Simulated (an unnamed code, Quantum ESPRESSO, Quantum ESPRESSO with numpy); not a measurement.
# Quantum ESPRESSO and the unnamed code on the carriers of BeS, part 2 of 4

Wanted: the same band-edge quantities of BeS from two programs at one cell.

Quantum ESPRESSO 7.5 and the unnamed code; DFT LDA, scalar-relativistic, plane waves, PseudoDojo norm-conserving pseudopotentials.

So far. Step 2 (Ground state, Quantum ESPRESSO): At this level the gap is 2.83 eV on the k-mesh of the self-consistent run, which can miss the band edges.

The database entry behind the starting cell differs from later determinations by our own check (0.1 to 0.3 % short, probably kX units), so it need not match the best structure at ambient conditions.

## Step 3: Bands over the whole zone, Quantum ESPRESSO

Transport needs the bands over the whole zone. They are solved at fixed density on 22×22×22 points, with empty bands.

The input, nscf.in:

```
&control
  verbosity = 'high'
   calculation = 'nscf'
   prefix = 'x'
   outdir = './tmp'
   pseudo_dir = './pseudo'
/
&system
  nbnd = 13
   ibrav = 0
   nat = 2
   ntyp = 2
   ecutwfc = 88.0
   occupations = 'fixed'
/
&electrons
  diago_full_acc = .true.
  diago_thr_init = 1.0d-9
   conv_thr = 1.0d-12
   mixing_beta = 0.7
   electron_maxstep = 100
/
ATOMIC_SPECIES
 Be      9.0122  Be.upf
 S      32.0600  S.upf
CELL_PARAMETERS angstrom
     0.000000000    2.397874952    2.397874952
     2.397874952    0.000000000    2.397874952
     2.397874952    2.397874952    0.000000000
ATOMIC_POSITIONS crystal
 Be     0.000000000   0.000000000   0.000000000
 S      0.250000000   0.250000000   0.250000000
K_POINTS automatic
 22 22 22 0 0 0
```

Command:

```bash
$ OMP_NUM_THREADS=1 mpirun -n 4 pw.x -nk 4 -in nscf.in > nscf.out
```

Log:

```text
[banner, memory and clock lines left out]
Program PWSCF v.7.5

     Atomic positions and unit cell read from directory:
     ./tmp/x.save/

     Message from routine setup:
     using ibrav=0 with symmetry is DISCOURAGED, use correct ibrav instead

     G-vector sticks info

     bravais-lattice index     =            0
     lattice parameter (alat)  =       6.4083  a.u.
     unit-cell volume          =     186.0828 (a.u.)^3
     number of atoms/cell      =            2
     number of atomic types    =            2
     number of electrons       =        10.00
     number of Kohn-Sham states=           13
     kinetic-energy cutoff     =      88.0000  Ry
     charge density cutoff     =     352.0000  Ry
     Exchange-correlation= SLA  PW   NOGX NOGC
                           (   1   4   0   0   0   0   0)

     celldm(1)=   6.408264  celldm(2)=   0.000000  celldm(3)=   0.000000
     celldm(4)=   0.000000  celldm(5)=   0.000000  celldm(6)=   0.000000

     crystal axes: (cart. coord. in units of alat)
               a(1) = (   0.000000   0.707107   0.707107 )
               a(2) = (   0.707107   0.000000   0.707107 )
               a(3) = (   0.707107   0.707107   0.000000 )

     reciprocal axes: (cart. coord. in units 2 pi/alat)
               b(1) = ( -0.707107  0.707107  0.707107 )
               b(2) = (  0.707107 -0.707107  0.707107 )
               b(3) = (  0.707107  0.707107 -0.707107 )

     PseudoPot. # 1 for Be read from file:
     ./pseudo/Be.upf
     Pseudo is Norm-conserving, Zval =  4.0
     Using radial grid of 1358 points,  4 beta functions with:
                l(1) =   0
                l(2) =   0
                l(3) =   1
                l(4) =   1

     PseudoPot. # 2 for S  read from file:
     ./pseudo/S.upf
     Pseudo is Norm-conserving + core correction, Zval =  6.0
     Using radial grid of 1132 points,  6 beta functions with:
                l(1) =   0
                l(2) =   0
                l(3) =   1
                l(4) =   1
                l(5) =   2
                l(6) =   2

     atomic species   valence    mass     pseudopotential
     Be                4.00     9.01220     Be( 1.00)
     S                 6.00    32.06000     S ( 1.00)

     24 Sym. Ops. (no inversion) found

   Cartesian axes

     site n.     atom                  positions (alat units)
         1        Be     tau(   1) = (   0.0000000   0.0000000   0.0000000  )
         2        S      tau(   2) = (   0.3535534   0.3535534   0.3535534  )

   Crystallographic axes

     site n.     atom                  positions (cryst. coord.)
         1        Be     tau(   1) = (  0.0000000  0.0000000  0.0000000  )
         2        S      tau(   2) = (  0.2500000  0.2500000  0.2500000  )

     number of k points=   328
                       cart. coord. in units 2pi/alat
        k(    1) = (   0.0000000   0.0000000   0.0000000), wk =   0.0001878
        k(    2) = (   0.0321412   0.0321412  -0.0321412), wk =   0.0015026
        k(    3) = (   0.0642824   0.0642824  -0.0642824), wk =   0.0015026
        k(    4) = (   0.0964237   0.0964237  -0.0964237), wk =   0.0015026
        k(    5) = (   0.1285649   0.1285649  -0.1285649), wk =   0.0015026
        k(    6) = (   0.1607061   0.1607061  -0.1607061), wk =   0.0015026
        [...]

                       cryst. coord.
        k(    1) = (   0.0000000   0.0000000   0.0000000), wk =   0.0001878
        k(    2) = (   0.0000000   0.0000000   0.0454545), wk =   0.0015026
        k(    3) = (   0.0000000   0.0000000   0.0909091), wk =   0.0015026
        k(    4) = (  -0.0000000  -0.0000000   0.1363636), wk =   0.0015026
        k(    5) = (   0.0000000   0.0000000   0.1818182), wk =   0.0015026
        k(    6) = (  -0.0000000  -0.0000000   0.2272727), wk =   0.0015026
        [...]

     Dense  grid:    20827 G-vectors     FFT dimensions: (  40,  40,  40)

     The potential is recalculated from file :
     ./tmp/x.save/charge-density

     Starting wfcs are    6 randomized atomic wfcs +    7 random wfcs

     Band Structure Calculation
     Davidson diagonalization with overlap

     Computing kpt #:     1  of    82 on this pool

     Computing kpt #:     2  of    82 on this pool

     Computing kpt #:     3  of    82 on this pool

     Computing kpt #:     4  of    82 on this pool

     Computing kpt #:     5  of    82 on this pool

     Computing kpt #:     6  of    82 on this pool

     Computing kpt #:     7  of    82 on this pool

     Computing kpt #:     8  of    82 on this pool

     Computing kpt #:     9  of    82 on this pool

     Computing kpt #:    10  of    82 on this pool

     Computing kpt #:    11  of    82 on this pool

     Computing kpt #:    12  of    82 on this pool

     Computing kpt #:    13  of    82 on this pool

     Computing kpt #:    14  of    82 on this pool

     Computing kpt #:    15  of    82 on this pool

     Computing kpt #:    16  of    82 on this pool

[...]
Computing kpt #:    75  of    82 on this pool

     Computing kpt #:    76  of    82 on this pool

     Computing kpt #:    77  of    82 on this pool

     Computing kpt #:    78  of    82 on this pool

     Computing kpt #:    79  of    82 on this pool

     Computing kpt #:    80  of    82 on this pool

     Computing kpt #:    81  of    82 on this pool

     Computing kpt #:    82  of    82 on this pool

     ethr =  1.00E-09,  avg # of iterations = 34.7

     End of band structure calculation

          k = 0.0000 0.0000 0.0000 (  2637 PWs)   bands (ev):

   -91.5171  -8.1386   5.7563   5.7563   5.7563  11.2678  11.2678  11.2678
    11.7022  18.4379  18.4379  20.6820  22.2366

          k = 0.0321 0.0321-0.0321 (  2649 PWs)   bands (ev):

   -91.5171  -8.1136   5.5546   5.7249   5.7249  11.2626  11.3237  11.3237
    11.9128  18.3000  18.3000  20.6404  22.2563

          k = 0.0643 0.0643-0.0643 (  2643 PWs)   bands (ev):

   -91.5171  -8.0394   5.0250   5.6367   5.6367  11.2585  11.4789  11.4789
    12.4547  17.9860  17.9860  20.5169  22.3415

          k = 0.0964 0.0964-0.0964 (  2622 PWs)   bands (ev):

   -91.5171  -7.9179   4.3073   5.5072   5.5072  11.2575  11.6990  11.6990
    13.1775  17.6619  17.6619  20.3321  22.5292

     [... levels at further points cut ...]
          k =-0.7071 0.3214-0.0000 (  2590 PWs)   bands (ev):

   -91.5170  -5.7808   1.3159   1.7288   2.1988  11.9114  13.4224  14.3300
    14.9446  20.0038  20.3014  22.7354  24.3928

     highest occupied, lowest unoccupied level (ev):     5.7563    8.5869

     XML data file, pseudopotentials, collected wavefunctions
```

Numbers from this step:

| Property | Result |
| --- | --- |
| gap on the band mesh | 2.830 eV |

## Step 4: Effective masses, Quantum ESPRESSO

The curvature is taken from levels at small steps around each extremum, in 13 directions and at two step lengths.

bands.in, as its differences from nscf.in of step 3:

```diff
@@ -2,3 +2,3 @@
   verbosity = 'high'
-   calculation = 'nscf'
+   calculation = 'bands'
    prefix = 'x'
@@ -32,3 +32,12 @@
  S      0.250000000   0.250000000   0.250000000
-K_POINTS automatic
- 22 22 22 0 0 0
+K_POINTS crystal
+ 106
+   0.000000000 -0.500000000 -0.500000000 1
+   0.000000000 -0.484734654 -0.484734654 1
+   0.015265346 -0.500000000 -0.484734654 1
+   0.015265346 -0.484734654 -0.500000000 1
+   0.010794230 -0.489205770 -0.478411541 1
+  -0.010794230 -0.489205770 -0.500000000 1
+   0.010794230 -0.478411541 -0.489205770 1
+  -0.010794230 -0.500000000 -0.489205770 1
+      [... 98 more points cut here ...]
```

Command:

```bash
$ OMP_NUM_THREADS=1 mpirun -n 4 pw.x -nk 4 -in bands.in > bands.out
```

Log:

```text
[banner, memory and clock lines left out]
Program PWSCF v.7.5

     Atomic positions and unit cell read from directory:
     ./tmp/x.save/

     Message from routine setup:
     using ibrav=0 with symmetry is DISCOURAGED, use correct ibrav instead

     G-vector sticks info

     bravais-lattice index     =            0
     lattice parameter (alat)  =       6.4083  a.u.
     unit-cell volume          =     186.0828 (a.u.)^3
     number of atoms/cell      =            2
     number of atomic types    =            2
     number of electrons       =        10.00
     number of Kohn-Sham states=           13
     kinetic-energy cutoff     =      88.0000  Ry
     charge density cutoff     =     352.0000  Ry
     Exchange-correlation= SLA  PW   NOGX NOGC
                           (   1   4   0   0   0   0   0)

     celldm(1)=   6.408264  celldm(2)=   0.000000  celldm(3)=   0.000000
     celldm(4)=   0.000000  celldm(5)=   0.000000  celldm(6)=   0.000000

     crystal axes: (cart. coord. in units of alat)
               a(1) = (   0.000000   0.707107   0.707107 )
               a(2) = (   0.707107   0.000000   0.707107 )
               a(3) = (   0.707107   0.707107   0.000000 )

     reciprocal axes: (cart. coord. in units 2 pi/alat)
               b(1) = ( -0.707107  0.707107  0.707107 )
               b(2) = (  0.707107 -0.707107  0.707107 )
               b(3) = (  0.707107  0.707107 -0.707107 )

     PseudoPot. # 1 for Be read from file:
     ./pseudo/Be.upf
     Pseudo is Norm-conserving, Zval =  4.0
     Using radial grid of 1358 points,  4 beta functions with:
                l(1) =   0
                l(2) =   0
                l(3) =   1
                l(4) =   1

     PseudoPot. # 2 for S  read from file:
     ./pseudo/S.upf
     Pseudo is Norm-conserving + core correction, Zval =  6.0
     Using radial grid of 1132 points,  6 beta functions with:
                l(1) =   0
                l(2) =   0
                l(3) =   1
                l(4) =   1
                l(5) =   2
                l(6) =   2

     atomic species   valence    mass     pseudopotential
     Be                4.00     9.01220     Be( 1.00)
     S                 6.00    32.06000     S ( 1.00)

     24 Sym. Ops. (no inversion) found

   Cartesian axes

     site n.     atom                  positions (alat units)
         1        Be     tau(   1) = (   0.0000000   0.0000000   0.0000000  )
         2        S      tau(   2) = (   0.3535534   0.3535534   0.3535534  )

   Crystallographic axes

     site n.     atom                  positions (cryst. coord.)
         1        Be     tau(   1) = (  0.0000000  0.0000000  0.0000000  )
         2        S      tau(   2) = (  0.2500000  0.2500000  0.2500000  )

     number of k points=   106
                       cart. coord. in units 2pi/alat
        k(    1) = (  -0.7071068   0.0000000   0.0000000), wk =   0.0188679
        k(    2) = (  -0.6855183   0.0000000  -0.0000000), wk =   0.0188679
        k(    3) = (  -0.7071068   0.0215885  -0.0000000), wk =   0.0188679
        k(    4) = (  -0.7071068   0.0000000   0.0215885), wk =   0.0188679
        k(    5) = (  -0.6918414   0.0152653   0.0000000), wk =   0.0188679
        k(    6) = (  -0.6918414  -0.0152653   0.0000000), wk =   0.0188679
        [...]

                       cryst. coord.
        k(    1) = (   0.0000000  -0.5000000  -0.5000000), wk =   0.0188679
        k(    2) = (   0.0000000  -0.4847347  -0.4847347), wk =   0.0188679
        k(    3) = (   0.0152653  -0.5000000  -0.4847347), wk =   0.0188679
        k(    4) = (   0.0152653  -0.4847347  -0.5000000), wk =   0.0188679
        k(    5) = (   0.0107942  -0.4892058  -0.4784115), wk =   0.0188679
        k(    6) = (  -0.0107942  -0.4892058  -0.5000000), wk =   0.0188679
        [...]

     Dense  grid:    20827 G-vectors     FFT dimensions: (  40,  40,  40)

     The potential is recalculated from file :
     ./tmp/x.save/charge-density

     Starting wfcs are    6 randomized atomic wfcs +    7 random wfcs

     Band Structure Calculation
     Davidson diagonalization with overlap

     Computing kpt #:     1  of    27 on this pool

     Computing kpt #:     2  of    27 on this pool

     Computing kpt #:     3  of    27 on this pool

     Computing kpt #:     4  of    27 on this pool

     Computing kpt #:     5  of    27 on this pool

     Computing kpt #:     6  of    27 on this pool

     Computing kpt #:     7  of    27 on this pool

     Computing kpt #:     8  of    27 on this pool

     Computing kpt #:     9  of    27 on this pool

     Computing kpt #:    10  of    27 on this pool

     Computing kpt #:    11  of    27 on this pool

     Computing kpt #:    12  of    27 on this pool

     Computing kpt #:    13  of    27 on this pool

     Computing kpt #:    14  of    27 on this pool

     Computing kpt #:    15  of    27 on this pool

     Computing kpt #:    16  of    27 on this pool

[...]
Computing kpt #:    20  of    27 on this pool

     Computing kpt #:    21  of    27 on this pool

     Computing kpt #:    22  of    27 on this pool

     Computing kpt #:    23  of    27 on this pool

     Computing kpt #:    24  of    27 on this pool

     Computing kpt #:    25  of    27 on this pool

     Computing kpt #:    26  of    27 on this pool

     Computing kpt #:    27  of    27 on this pool

     ethr =  1.00E-09,  avg # of iterations = 43.0

     End of band structure calculation

          k =-0.7071 0.0000 0.0000 (  2586 PWs)   bands (ev):

   -91.5170  -5.8442   0.5498   2.9674   2.9674   8.5869  10.5208  18.5697
    18.5697  21.5033  21.8886  22.5216  22.5216

          k =-0.6855 0.0000-0.0000 (  2586 PWs)   bands (ev):

   -91.5170  -5.8525   0.5620   2.9716   2.9716   8.5945  10.5259  18.5323
    18.5323  21.4671  21.8733  22.5637  22.5637

          k =-0.7071 0.0216-0.0000 (  2586 PWs)   bands (ev):

   -91.5170  -5.8437   0.5536   2.9585   2.9586   8.6089  10.5380  18.5476
    18.5491  21.4401  21.7804  22.4914  22.5901

          k =-0.7071 0.0000 0.0216 (  2586 PWs)   bands (ev):

   -91.5170  -5.8437   0.5536   2.9585   2.9586   8.6089  10.5380  18.5476
    18.5491  21.4401  21.7804  22.4914  22.5901

     [... levels at further points cut ...]
          k = 0.0093-0.0093-0.0093 (  2637 PWs)   bands (ev):

   -91.5171  -8.1365   5.7387   5.7536   5.7536  11.2672  11.2726  11.2726
    11.7209  18.4254  18.4254  20.6785  22.2380

     XML data file, pseudopotentials, collected wavefunctions
```

This step gave:

* gap: 2.830 eV
* least direct gap at the extrema: 5.511 eV

Principal masses from central differences at 0.008 and 0.03 1/Å; none where several bands meet, where no mass tensor could be fitted or where the gap at the point is too small for a parabola; 0.04 and 0.08 1/Å away from Γ, extrapolated to zero step, since the plane-wave count jumps with k. Band extrema:

```tsv
band	point	k1	k2	k3	valleys in the zone	degeneracy	E - E_VBM (eV)	direct gap there (eV)	m1 (m_e)	m2 (m_e)	m3 (m_e)	DOS mass of one valley (m_e)	conductivity mass (m_e)	non-parabolicity (1/eV)
conduction	X	0	0.5	0.5	3	1	2.83	5.62	0.276	0.276	0.796	0.393	0.353	-
valence	Γ	0	0	0	1	3	0	5.511	-	-	-	-	-	-
```

Cartesian directions of the cell. Directional masses, by row:

```tsv
band	point	branch from the edge	offset from the edge (eV)	m along 100 (m_e)	m along 010 (m_e)	m along 001 (m_e)	m along 110 (m_e)	m along 101 (m_e)	m along 011 (m_e)	m along 111 (m_e)
conduction	X	1	0	0.796	0.276	0.276	0.41	0.41	0.276	0.353
valence	Γ	1	0	0.528	0.528	0.528	4.21	4.21	4.21	1.27
valence	Γ	2	0	0.528	0.528	0.528	0.528	0.528	0.528	1.27
valence	Γ	3	0	0.338	0.338	0.338	0.217	0.217	0.217	0.193
```

The refined gap is 2.830 eV, within a few meV of the value on the ground-state mesh. The valence top is threefold here, which spin–orbit coupling would split.

## Step 5: Transport from the interpolated bands, Quantum ESPRESSO

The bands are interpolated by star functions and summed on a fine mesh. With rigid bands and one relaxation time τ, the Seebeck coefficient is free of τ and the conductivities scale with it.

This step: DFT LDA, scalar-relativistic, plane waves, PseudoDojo norm-conserving pseudopotentials (Quantum ESPRESSO with numpy post-processing).

This step gave:

```
hole density-of-states mass at 300 K     : 1.99 m_e, all valleys
electron density-of-states mass at 300 K : 0.806 m_e, all valleys; rough where light
gap used                                 : 2.830 eV
```

Mean of the diagonal. The Seebeck coefficient by n-type doping:

```tsv
n-type doping (cm^-3)	300 K (μV/K)	600 K (μV/K)	900 K (μV/K)
1.0e17	-666	-759	-812
1.0e18	-468	-561	-614
3.0e18	-374	-466	-520
1.0e19	-274	-364	-416
3.0e19	-188	-272	-323
1.0e20	-108	-178	-225
3.0e20	-56.6	-105	-144
1.0e21	-25.4	-51.1	-75.9
```

Mean of the diagonal. Seebeck coefficient against p-type doping:

```tsv
p-type doping (cm^-3)	300 K (μV/K)	600 K (μV/K)	900 K (μV/K)
1.0e17	798	878	929
1.0e18	599	680	730
3.0e18	505	586	636
1.0e19	402	482	532
3.0e19	308	388	438
1.0e20	208	286	335
3.0e20	124	196	244
1.0e21	60.4	112	152
```

Settings: bands on 22×22×22 points, 2036 star functions (5 a point), sums on 120×120×120; no shift of the gap.

The thermal density-of-states mass of electrons, 0.81 mₑ, agrees with 0.82 mₑ from the curvature and the valley count.

## Step 6: Deformation potentials, Quantum ESPRESSO

Levels of different cells share no zero. Differences between bands need none; single edges are taken against the potential at the nuclei and a deep semicore band.

Numbers from this step:

```yaml
bulk_modulus: 102.6 GPa
conduction_volume_potential: 4.977 eV, from the deepest semicore band
valence_volume_potential: 2.715 eV, from the deepest semicore band
c11: 168.9 GPa
c12: 69.1 GPa
c44: 87.2 GPa
shear_deformation_potential_b: -1.845 eV (Bir-Pikus, valence band at Γ)
shear_deformation_potential_d: -4.732 eV (Bir-Pikus, valence band at Γ)
u_of_the_x_valleys: 8.149 eV, Herring-Vogt Xi_u of that conduction valley
effective_acoustic_potentials: 7.42, 6.89 eV, electrons and holes, as the scattering model takes them: the volume part, with a shear part where a uniaxial potential or b and d were obtained; below cubic symmetry the r.m.s. over the strain directions that were run, each counted once
volume_deformation_potential_of_the_gap: 2.263 eV, dE_gap/dlnV
pressure_coefficient_of_the_gap: -22.1 meV/GPa
```

Central differences at +-0.01; hydro per unit volume strain; trig: xy = yz = xz; mean over a degenerate set; potential at the nuclei: smooth potential under a Gaussian of 0.2 Å, mean over atoms; neither reference gives absolute potentials. Deformation, by row:

```tsv
strain	band	point	kx (Å⁻¹)	ky (Å⁻¹)	kz (Å⁻¹)	dE/d(strain), from the electrostatic potential at the nuclei (eV)	the same from the deepest semicore band (eV)	lowest branch less the mean (eV)	highest branch less the mean (eV)
hydro	conduction	X	-1.31	0	0	3.209	4.977	-	-
hydro	valence	Γ	0	0	0	0.946	2.715	0	0
zz	conduction	X	-1.31	0	0	0.491	2.257	-	-
zz	conduction	X	0	0	-1.31	8.64	10.41	-	-
zz	valence	Γ	0	0	0	0.947	2.714	-3.69	1.845
trig	conduction	X	-1.31	0	0	0.047	0.038	-	-
trig	valence	Γ	0	0	0	-0.001	-0.01	-16.39	8.197
```

One per cent more volume, by uniform scaling, moves the gap of 2.83 eV by +23 meV.

(Part 2 of 4 ends here.)

[Launcher and loader lines and one remark on files are left out of these logs.]

[Logs are printed without paths, hosts, clocks, repeated set-up lines and the standing remarks that a program may print on its own settings, such as how far it seeks lower states.]

[Hosts, paths, dates, database ids (printed as entryN), source tags and the programs' standing remarks are cut or masked in the printed files.]
